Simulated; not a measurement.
# Bilayer HgIBr: surface electronic structure, part 2 of 3

Wanted: the bands by layer, the work function or ionisation potential, and valence spectra of bilayer HgIBr.

DFT, PBEsol, plane-wave PAW, default files, scalar-relativistic (the session's first sound run).

So far, gap on the k-mesh (eV): step 3 (relaxing the atoms) 2.06.

## (4) Layer-resolved bands, DOS and potential (continued)

Sums over each group's atoms; left-over states aren't shared out by site. Site centres, by row:

| group | element | shell | occupied states | centre of occupied part (eV) | centre up to the window's top (eV) |
| --- | --- | --- | --- | --- | --- |
| layer 1 | I | 5s | 1.973 | -11.57 | -11.4 |
| layer 1 | I | 5p | 5.374 | -1.891 | -1.438 |
| layer 2 | Hg | 6s | 1.089 | -5.125 | -1.705 |
| layer 2 | Hg | 5d | 9.928 | -5.994 | -5.945 |
| layer 3 | Br | 4s | 1.969 | -13.67 | -13.44 |
| layer 3 | Br | 4p | 5.447 | -2.239 | -1.81 |
| other layers | I | 5s | 1.974 | -11.07 | -10.9 |
| other layers | I | 5p | 5.36 | -1.463 | -0.9931 |
| other layers | Hg | 6s | 1.095 | -4.516 | -1.151 |
| other layers | Hg | 5d | 9.926 | -5.414 | -5.364 |
| other layers | Br | 4s | 1.968 | -13.02 | -12.79 |
| other layers | Br | 4p | 5.466 | -1.506 | -1.118 |

Window up to 7.9 eV. Shell moments, by row:

| element | shell | occupied states an atom | centre of occupied part (eV) | rms width of occupied part (eV) | centre up to the window's top (eV) | rms width up to the window's top (eV) |
| --- | --- | --- | --- | --- | --- | --- |
| I | 5s | 1.973 | -11.32 | 1.695 | -11.15 | 2.283 |
| I | 5p | 5.367 | -1.677 | 1.595 | -1.216 | 2.09 |
| Hg | 6s | 1.092 | -4.82 | 3.216 | -1.429 | 4.512 |
| Hg | 6p* | 0.2104 | -2.45 | 2.13 | 6.132 | 1.799 |
| Hg | 5d | 9.927 | -5.704 | 1.263 | -5.655 | 1.42 |
| Br | 4s | 1.968 | -13.35 | 1.978 | -13.12 | 2.745 |
| Br | 4p | 5.457 | -1.872 | 1.579 | -1.464 | 2.062 |

Recipe: projected DOS times atomic cross section and asymmetry factor (linear light, 10° from the polarisation), occupied states only, Fermi edge at 300 K, a Lorentzian width of 0.1 eV growing by 0 eV per eV of binding energy, and a resolution of 0.6 eV. Each atom is damped by exp[−depth/(λ cos θ)], θ = 45° from the normal, λ from the universal curve. Curves are cut 10 eV under the photon energy, above any shell that the free atom's threshold puts out of reach, or at the lower edge of the window: 10.5 eV at 21.2 eV, 16.1 eV at 60 eV, 16.1 eV at 1486.7 eV, 16.1 eV at 2150 eV and 16.1 eV at 8047.8 eV. A star in tables and legends marks shells that hold the states left over by the projection (0.8 % of the filled ones), a stand-in for orbitals that the files don't project on. Matrix elements of the solid and inelastic losses aren't modelled, nor non-dipole terms, which matter above 3 keV.

How the area divides among the shells (%):

| shell | 21.2 eV | 60 eV | 1486.7 eV | 2150 eV | 8047.8 eV |
| --- | --- | --- | --- | --- | --- |
| I 5s | 0.0 | 1.8 | 6.2 | 6.3 | 12.4 |
| I 5p | 40.2 | 2.4 | 12.0 | 11.6 | 12.7 |
| Hg 6s | 0.2 | 0.0 | 1.0 | 1.1 | 2.9 |
| Hg 5d | 17.6 | 93.9 | 63.3 | 64.8 | 54.5 |
| Br 4s | 0.0 | 1.0 | 6.5 | 6.7 | 11.7 |
| Br 4p | 41.7 | 0.7 | 10.9 | 9.3 | 5.7 |

Cross sections used, in Mb an electron:

| shell | 21.2 eV | 60 eV | 1486.7 eV | 2150 eV | 8047.8 eV |
| --- | --- | --- | --- | --- | --- |
| I 5s | - | 0.063 | 9.6e-4 | 4.9e-4 | 3.8e-5 |
| I 5p | 1.9 | 0.062 | 7.5e-4 | 3.7e-4 | 1.8e-5 |
| Hg 6s | 0.13 | 0.013 | 3.3e-4 | 1.8e-4 | 1.7e-5 |
| Hg 5d | 1.9 | 1.6 | 0.0028 | 0.0014 | 4.7e-5 |
| Br 4s | - | 0.093 | 0.0013 | 6.3e-4 | 3.9e-5 |
| Br 4p | 3.2 | 0.057 | 8.7e-4 | 3.7e-4 | 9.9e-6 |

Regions along c: top from 14.6 to 21.0 Å, middle from 10.4 to 14.6 Å, bottom from 4.0 to 10.4 Å.

States with weight above 0.08 nearest the zero at S of the zone, within the window kept, -6.8 to 6.2 eV (levels that the program groups as degenerate share a row):

| E (eV) | weight, total | weight, top | weight, middle | weight, bottom |
| --- | --- | --- | --- | --- |
| -2.56 | 1.00 | 0.47 | 0.37 | 0.16 |
| -2.25 | 1.00 | 0.12 | 0.42 | 0.46 |
| -1.90 | 1.00 | 0.12 | 0.31 | 0.57 |
| -1.23 | 1.00 | 0.26 | 0.63 | 0.11 |
| -0.94 | 1.00 | 0.52 | 0.33 | 0.14 |
| -0.59 | 1.00 | 0.59 | 0.17 | 0.24 |
| -0.53 | 1.00 | 0.29 | 0.11 | 0.60 |
| -0.19 | 1.00 | 0.07 | 0.47 | 0.45 |
| 0.00 | 1.00 | 0.03 | 0.60 | 0.37 |
| 2.24 | 1.00 | 0.64 | 0.32 | 0.04 |

States with weight above 0.08 nearest the zero at Γ of the zone, within the window kept, -6.8 to 6.2 eV (levels that the program groups as degenerate share a row):

| E (eV) | weight, total | weight, top | weight, middle | weight, bottom |
| --- | --- | --- | --- | --- |
| -1.77 | 1.00 | 0.07 | 0.50 | 0.43 |
| -1.26 | 1.00 | 0.10 | 0.89 | 0.00 |
| -0.94 | 1.00 | 0.18 | 0.51 | 0.31 |
| -0.66 | 1.00 | 1.00 | 0.00 | 0.00 |
| -0.56 | 1.00 | 0.86 | 0.04 | 0.10 |
| -0.52 | 1.00 | 0.00 | 0.01 | 0.99 |
| -0.46 | 1.00 | 0.11 | 0.17 | 0.72 |
| -0.17 | 1.00 | 0.01 | 0.86 | 0.13 |
| -0.06 | 1.00 | 0.02 | 0.68 | 0.30 |
| 2.06 | 1.00 | 0.56 | 0.33 | 0.12 |

States with weight above 0.08 nearest the zero at N of the zone, within the window kept, -6.8 to 6.2 eV (levels that the program groups as degenerate share a row):

| E (eV) | weight, total | weight, top | weight, middle | weight, bottom |
| --- | --- | --- | --- | --- |
| -2.67 | 1.00 | 0.13 | 0.40 | 0.47 |
| -2.45 | 1.00 | 0.42 | 0.56 | 0.02 |
| -1.83 | 1.00 | 0.41 | 0.43 | 0.16 |
| -1.75 | 1.00 | 0.10 | 0.32 | 0.57 |
| -1.39 | 1.00 | 0.05 | 0.29 | 0.66 |
| -1.04 | 1.00 | 0.57 | 0.30 | 0.13 |
| -0.81 | 1.00 | 0.67 | 0.25 | 0.09 |
| -0.34 | 1.00 | 0.05 | 0.49 | 0.46 |
| -0.22 | 1.00 | 0.05 | 0.36 | 0.59 |
| 2.11 | 1.00 | 0.67 | 0.32 | 0.01 |

States with weight above 0.08 nearest the zero at P of the zone, within the window kept, -6.8 to 6.2 eV (levels that the program groups as degenerate share a row):

| E (eV) | weight, total | weight, top | weight, middle | weight, bottom |
| --- | --- | --- | --- | --- |
| -2.67 | 1.00 | 0.13 | 0.40 | 0.47 |
| -2.45 | 1.00 | 0.42 | 0.56 | 0.02 |
| -1.83 | 1.00 | 0.41 | 0.43 | 0.16 |
| -1.75 | 1.00 | 0.10 | 0.32 | 0.57 |
| -1.39 | 1.00 | 0.05 | 0.29 | 0.66 |
| -1.04 | 1.00 | 0.57 | 0.30 | 0.13 |
| -0.81 | 1.00 | 0.67 | 0.25 | 0.09 |
| -0.34 | 1.00 | 0.05 | 0.49 | 0.46 |
| -0.22 | 1.00 | 0.05 | 0.36 | 0.59 |
| 2.11 | 1.00 | 0.67 | 0.32 | 0.01 |

The largest force component on a free atom is 0.072 eV/Å. The relaxation held a dispersion term that this run leaves out, so the two needn't agree; the term doesn't enter the levels.

## (5) With spin–orbit coupling

This step: DFT, PBEsol, plane-wave PAW, default files, with spin-orbit coupling.

Spin–orbit coupling splits and shifts levels of heavy atoms, so the bands are solved again with spinors.

The input, input.yaml:

```yaml
crystal:
  lattice:
    - [4.3630015119, 0.0, 0.0]
    - [1.456548428, 4.1126936271, 0.0]
    - [0.0, 0.0, 25.0139718146]
  atoms:
    - { symbol: I, position: [0.885342496, 0.885342496, 0.6785226922] }
    - { symbol: Hg, position: [0.175457365, 0.175457365, 0.6131599513] }
    - { symbol: Br, position: [0.4504980205, 0.4504980205, 0.5529531719] }
    - { symbol: I, position: [0.113765008, 0.113765008, 0.4473945798] }
    - { symbol: Hg, position: [0.8235203689, 0.8235203689, 0.3823715617] }
    - { symbol: Br, position: [0.5514167416, 0.5514167416, 0.321186105] }
kpoints:
  mp_grid: { grid: [6, 6, 1] }
  band_path:
    path:
      - [[0.5, 0.0, 0.0], [0.0, 0.0, 0.0], [0.5, 0.5, 0.0]]
      - [[0.5, -0.5, 0.0], [0.0, 0.0, 0.0]]
    npoints: 20
scf:
  occupations: { method: fermi_dirac, width: 0.02 }
  n_extra_bands: 26
hamiltonian:
  xc: pbesol
  pseudopotentials: { kind: paw_fr }
output:
  forces: true
  write_potential: true
  volumetric_format: []
  fatbands: true
efield:
  axis: 3
  dipole_correction: true
magnetization:
  noncollinear: true
  spin_orbit: true
```

Started as:

```sh
$ dft run input.yaml --threads 4 --pin off --max-ram 12288MiB --backend cpu --events-out ev --progress --plain --runs-dir out
```

Run time: 5.8 min. Hardware: 4 threads of Intel Xeon Platinum 8259CL at 2.50GHz (Skylake/Cascade Lake), shared host; peak memory 4.5 GiB; 23 min of CPU time.

This step gave:

```yaml
free_energy: -47761.8950 eV
fermi_energy: 0.08647 eV
gap_on_the_k_mesh: 1.840 eV
gap_on_the_path: 1.814 eV
least_direct_gap_on_the_path: 1.837 eV
valence_top_on_path: 0.0256 eV
ionisation_potential_upper_face: 5.590 eV
upper_vacuum_level_less_the_lowest_empty_level_kohn_sham_affinity: 3.776 eV
ionisation_potential_lower_face: 6.741 eV
```

Electronic bands along the path, in eV, zero at the valence-band maximum; v1 is the highest filled band, c1 the lowest empty one:

| point | v4 | v3 | v2 | v1 | c1 | c2 | c3 | c4 |
| --- | --- | --- | --- | --- | --- | --- | --- | --- |
| S | -0.51 | -0.51 | -0.06 | -0.06 | 2.01 | 2.01 | 2.73 | 2.73 |
| halfway | -0.59 | -0.43 | -0.20 | -0.01 | 2.13 | 2.22 | 2.79 | 2.86 |
| Γ | -0.47 | -0.47 | -0.04 | -0.04 | 1.84 | 1.84 | 2.71 | 2.71 |
| halfway | -0.75 | -0.67 | -0.25 | -0.21 | 2.18 | 2.30 | 2.86 | 2.96 |
| N | -0.74 | -0.74 | -0.27 | -0.27 | 1.88 | 1.88 | 2.60 | 2.60 |
| jump to P | -0.74 | -0.74 | -0.27 | -0.27 | 1.88 | 1.88 | 2.60 | 2.60 |
| halfway | -0.66 | -0.46 | -0.37 | -0.23 | 2.32 | 2.44 | 2.94 | 3.07 |
| Γ | -0.47 | -0.47 | -0.04 | -0.04 | 1.84 | 1.84 | 2.71 | 2.71 |

Of the projections kept (layer 1, layer 2, layer 3, remaining atoms, not projected), the largest for each band there; the rest of the weight can lie on other orbitals:

| point | v4 | v3 | v2 | v1 | c1 | c2 | c3 | c4 |
| --- | --- | --- | --- | --- | --- | --- | --- | --- |
| S | remaining atoms 0.62 | remaining atoms 0.62 | remaining atoms 0.93 | remaining atoms 0.93 | layer 2 0.43 | layer 2 0.43 | remaining atoms 0.88 | remaining atoms 0.88 |
| Γ | remaining atoms 0.87 | remaining atoms 0.87 | remaining atoms 0.96 | remaining atoms 0.96 | layer 2 0.38 | layer 2 0.38 | remaining atoms 0.76 | remaining atoms 0.76 |
| N | remaining atoms 0.86 | remaining atoms 0.86 | remaining atoms 0.92 | remaining atoms 0.92 | layer 2 0.43 | layer 2 0.43 | remaining atoms 0.90 | remaining atoms 0.90 |
| P | remaining atoms 0.86 | remaining atoms 0.86 | remaining atoms 0.92 | remaining atoms 0.92 | layer 2 0.43 | layer 2 0.43 | remaining atoms 0.90 | remaining atoms 0.90 |
| Γ | remaining atoms 0.87 | remaining atoms 0.87 | remaining atoms 0.96 | remaining atoms 0.96 | layer 2 0.38 | layer 2 0.38 | remaining atoms 0.76 | remaining atoms 0.76 |

The two runs compared:

| quantity | this run | base run | difference |
| --- | --- | --- | --- |
| ionisation potential, upper face (eV) | 5.5896 | 5.8968 | -0.307 |
| upper vacuum level less the lowest empty level (Kohn–Sham affinity) (eV) | 3.7757 | 3.8354 | -0.0597 |
| gap on the k-mesh (eV) | 1.8399 | 2.0614 | -0.221 |

One result that differs is the gap on the k-mesh, 1.84 eV against 2.06 eV.

## (6) Core levels by total-energy differences

This step: DFT, PBEsol, plane-wave PAW, default files, scalar-relativistic.

XPS shifts tell sites apart. Each chosen atom gets a core hole in a self-consistent pass of its own.

input.yaml, the sections that differ from step 5:

```yaml
kpoints:
  mp_grid: { grid: [6, 6, 1] }
scf:
  occupations: { method: fermi_dirac, width: 0.02 }
  n_extra_bands: 8
hamiltonian:
  xc: pbesol
  pseudopotentials: { kind: paw }
output:
  forces: true
  write_potential: true
  volumetric_format: []
  core_levels:
    shells: { I: "3d", Br: "3d", Hg: "4f" }
    counted_from: conduction_bottom
    add_spin: false
# crystal, efield: as in step 5
# magnetization: removed
```

Run time: 2.3 min. Hardware: 4 threads; peak memory 1.3 GiB; 8.1 min of CPU time.

This step gave:

| Property | Result |
| --- | --- |
| free energy | -47675.5403 eV |
| Fermi energy | -0.04152 eV |
| gap on the k-mesh | 2.061 eV |
| ionisation potential, upper face | 5.897 eV |
| upper vacuum level less the lowest empty level (Kohn–Sham affinity) | 3.835 eV |
| ionisation potential, lower face | 6.998 eV |

Each level is the free energy with the hole less that without it. The electron stays in the lowest empty state, so these are excitation energies, not binding energies. The hole's nearest image is 4.4 Å away, and the holes carry no spin, so absolute levels are rough.

| atom | region | shell | level (eV) | shift (eV) | potential at nucleus, shift (V) | j lines (eV) | doubts |
| --- | --- | --- | --- | --- | --- | --- | --- |
| I1 | layer 1 | 3d | 619.83 | -0.00 | +0.49 | 626.70 / 615.26 | - |
| Hg2 | layer 2 | 4f | 101.31 | -0.04 | +0.58 | 103.61 / 99.60 | - |
| Br3 | layer 3 | 3d | 68.87 | -0.04 | +0.68 | 69.49 / 68.46 | - |
| I4 | other layers | 3d | 619.83 | +0.00 | +0.00 | 626.70 / 615.26 | - |
| Hg5 | other layers | 4f | 101.36 | +0.00 | +0.00 | 103.65 / 99.64 | - |
| Br6 | other layers | 3d | 68.91 | +0.00 | +0.00 | 69.52 / 68.50 | - |

Levels of p, d and f shells are means over their two j lines, weighted by degeneracy; the splitting comes from the atom's own solve. Shifts count from the last listed atom of each element. With the electron kept in the cell, its attraction to the hole differs by site and enters these shifts. A higher potential at the nucleus binds core electrons more tightly, so that column is a rough initial-state shift.

The I 3d5/2 lines of the listed atoms alone (other atoms of the cell aren't counted), as Gaussians 0.5 eV wide, no depth weighting. Intensity against I 3d5/2 level; read off at these points:

I 3d5/2 level (eV), intensity (%) and a bar:
```
   614.30          0 
   614.40          0 
   614.50          0 
   614.60          1 
   614.70          3 #
   614.80         10 ###
   614.90         25 #######
   615.00         49 ###############
   615.10         77 #######################
   615.20         97 #############################
   615.26        100 ##############################
   615.30         98 #############################
   615.40         79 ########################
   615.50         52 ###############
   615.60         27 ########
   615.70         11 ###
   615.80          4 #
   615.90          1 
   616.00          0 
   616.10          0 
   616.20          0
```

The Hg 4f lines of the listed atoms alone (other atoms of the cell aren't counted), as Gaussians 0.3 eV wide, no depth weighting. Intensity against Hg 4f level; read off at these points:

| Hg 4f level (eV) | intensity (%) |
| --- | --- |
| 99.00 | 0.00121 |
| 99.20 | 0.572 |
| 99.40 | 24.4 |
| 99.60 | 99.4 |
| 99.63 | 100.0 |
| 99.80 | 37.5 |
| 100.00 | 1.35 |
| 100.20 | 0.00432 |
| 100.40 | 0 |
| 100.60 | 0 |
| 100.80 | 0 |
| 101.00 | 0 |
| 101.20 | 0 |
| 101.40 | 0 |
| 101.60 | 0 |
| 101.80 | 0 |
| 102.00 | 0 |
| 102.20 | 0 |
| 102.40 | 0 |
| 102.60 | 0 |
| 102.80 | 0 |
| 103.00 | 6.2e-4 |
| 103.20 | 0.321 |
| 103.40 | 16.2 |
| 103.60 | 73.2 |
| 103.80 | 31.2 |
| 104.00 | 1.20 |
| 104.20 | 0.00452 |

The Br 3d lines of the listed atoms alone (other atoms of the cell aren't counted), as Gaussians 0.8 eV wide, no depth weighting. The intensity by Br 3d level; read off at these points:

| Br 3d level (eV) | intensity (%) |
| --- | --- |
| 67.0 | 0.00796 |
| 67.1 | 0.0273 |
| 67.2 | 0.0858 |
| 67.3 | 0.248 |
| 67.4 | 0.656 |
| 67.5 | 1.60 |
| 67.6 | 3.56 |
| 67.7 | 7.28 |
| 67.8 | 13.6 |
| 67.9 | 23.5 |
| 68.0 | 37.0 |
| 68.1 | 53.6 |
| 68.2 | 71.1 |
| 68.3 | 86.7 |
| 68.4 | 97.0 |
| 68.5 | 99.9 |
| 68.6 | 95.0 |
| 68.7 | 84.3 |
| 68.8 | 71.2 |
| 68.9 | 59.6 |
| 69.0 | 52.6 |
| 69.1 | 51.2 |
| 69.2 | 54.7 |
| 69.3 | 60.5 |
| 69.4 | 65.6 |
| 69.5 | 67.3 |
| 69.6 | 64.1 |
| 69.7 | 56.4 |
| 69.8 | 45.5 |
| 69.9 | 33.8 |
| 70.0 | 23.0 |
| 70.1 | 14.4 |
| 70.2 | 8.24 |
| 70.3 | 4.33 |
| 70.4 | 2.09 |
| 70.5 | 0.924 |
| 70.6 | 0.375 |
| 70.7 | 0.139 |
| 70.8 | 0.0476 |
| 70.9 | 0.0149 |
| 71.0 | 0.00429 |

(Part 2 of 3 ends here.)

[Logs are printed without paths, hosts, clocks, repeated set-up lines and the standing remarks that a program may print on its own settings, such as how far it seeks lower states.]

[Hosts, paths, dates, database ids (printed as entryN), source tags and the programs' standing remarks are cut or masked in the printed files.]

[Maps of the electrostatic potential energy from the program leave out the sawtooth potential of an applied field or a dipole correction, so their vacuum need not be flat; work functions include it.]
